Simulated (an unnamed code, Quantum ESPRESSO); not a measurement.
# Ta: heat capacity C_V against temperature, fitted and tested on a withheld row

System: Ta, 1 Ta in the cell, space group Im-3m. Cell as run: a = 2.875, b = 2.875, c = 2.875 Å, angles 70.5, 109.5, 70.5°, 1 atoms.

Method: DFT PBE, scalar-relativistic, plane waves, PseudoDojo norm-conserving pseudopotentials (Quantum ESPRESSO 7.5). Settings shared by all rows: cutoff 58 Ry, 16×16×16 k-mesh, Gaussian occupations, smearing width 0.02 Ry, 4×4×4 q-mesh, acoustic sum rule “crystal”, DOS mesh 19×19×19. λ is 0.99 by Gaussian broadening on the dense mesh and 0.91 by the unnamed code's sums without a broadening; neither is converged in the meshes. These are harmonic frequencies at zero temperature: anharmonic shifts and linewidths and thermal expansion are left out. Spin-orbit coupling is left out, which can matter for the heavy elements here. The cutoff lies under the value recommended for these files.

Harmonic thermodynamic functions per atom, summed over the density of states scaled to three modes an atom; melting is ignored.

The table, with one value held back:

```tsv
temperature (K)	heat capacity C_V (J/mol-atom/K)
0	0.00
50	11.48
100	19.98
200	23.55
300	?
400	24.58
500	24.71
600	24.78
700	24.82
800	24.85
900	24.87
1000	24.88
```

Q: Choose a law, fit it, and give the withheld heat capacity C_V (temperature = 300 K).

**Law.** At high temperature the harmonic heat capacity approaches 3R as C_V = 3R (1 − Θ²/20T² + b/T⁴), a parabola in 1/T², with Θ the second-moment Debye temperature. Only rows above 0.85 × 3R are used. In symbols, C_V = c0 + c1 w + c2 w², w = 10⁴/T², with heat capacity C_V in J/mol-atom/K.

**Fit.** Least squares on 8 rows gives c0 = 24.9398, c1 = -5.8078 and c2 = 0.99414.

```tsv
temperature (K)	w	computed	fit	computed − fit
200	0.25	23.55	23.550	0.000
400	0.0625	24.58	24.581	-0.001
500	0.04	24.71	24.709	0.001
600	0.027778	24.78	24.779	0.001
700	0.020408	24.82	24.822	-0.002
800	0.015625	24.85	24.849	0.001
900	0.012346	24.87	24.868	0.002
1000	0.01	24.88	24.882	-0.002
```

The intercept, 24.94, stands against 3R = 24.94 J/(mol K). From the linear term, Θ = √(−20 × 10⁴ c1 / c0) = 216 K.

**Prediction.** At temperature = 300 K, w = 0.11111, so the law predicts 24.307 J/mol-atom/K. The computed value is 24.31 J/mol-atom/K, within one unit of its last digit of the prediction. The row lies between fitted rows, so this is an interpolation. The miss is of the size of the rounding of the printed values.

Measured cost of this study's runs, whether or not they are used above (PBE, Ta, 1 atom, k-mesh 16×16×16, cutoff 58 Ry, q-mesh 4×4×4), on shared hosts:

| program | run | hardware | wall time |
| --- | --- | --- | --- |
| Quantum ESPRESSO's ph.x | phonons by linear response | 4 MPI ranks of Arm Neoverse V1 | 43 min |
| Quantum ESPRESSO's matdyn.x | phonon density of states, Eliashberg function | 1 thread of Arm Neoverse V1 | 24 s |

Each time is that of one step. Some steps read the files of earlier runs, which need not all be listed here.

[Host names and launcher messages were left out of these logs when they were recorded.]

[Logs are printed without paths, hosts, clocks, repeated set-up lines and the standing remarks that a program may print on its own settings, such as how far it seeks lower states.]

[Hosts, paths, dates, database ids (printed as entryN), source tags and the programs' standing remarks are cut or masked in the printed files.]
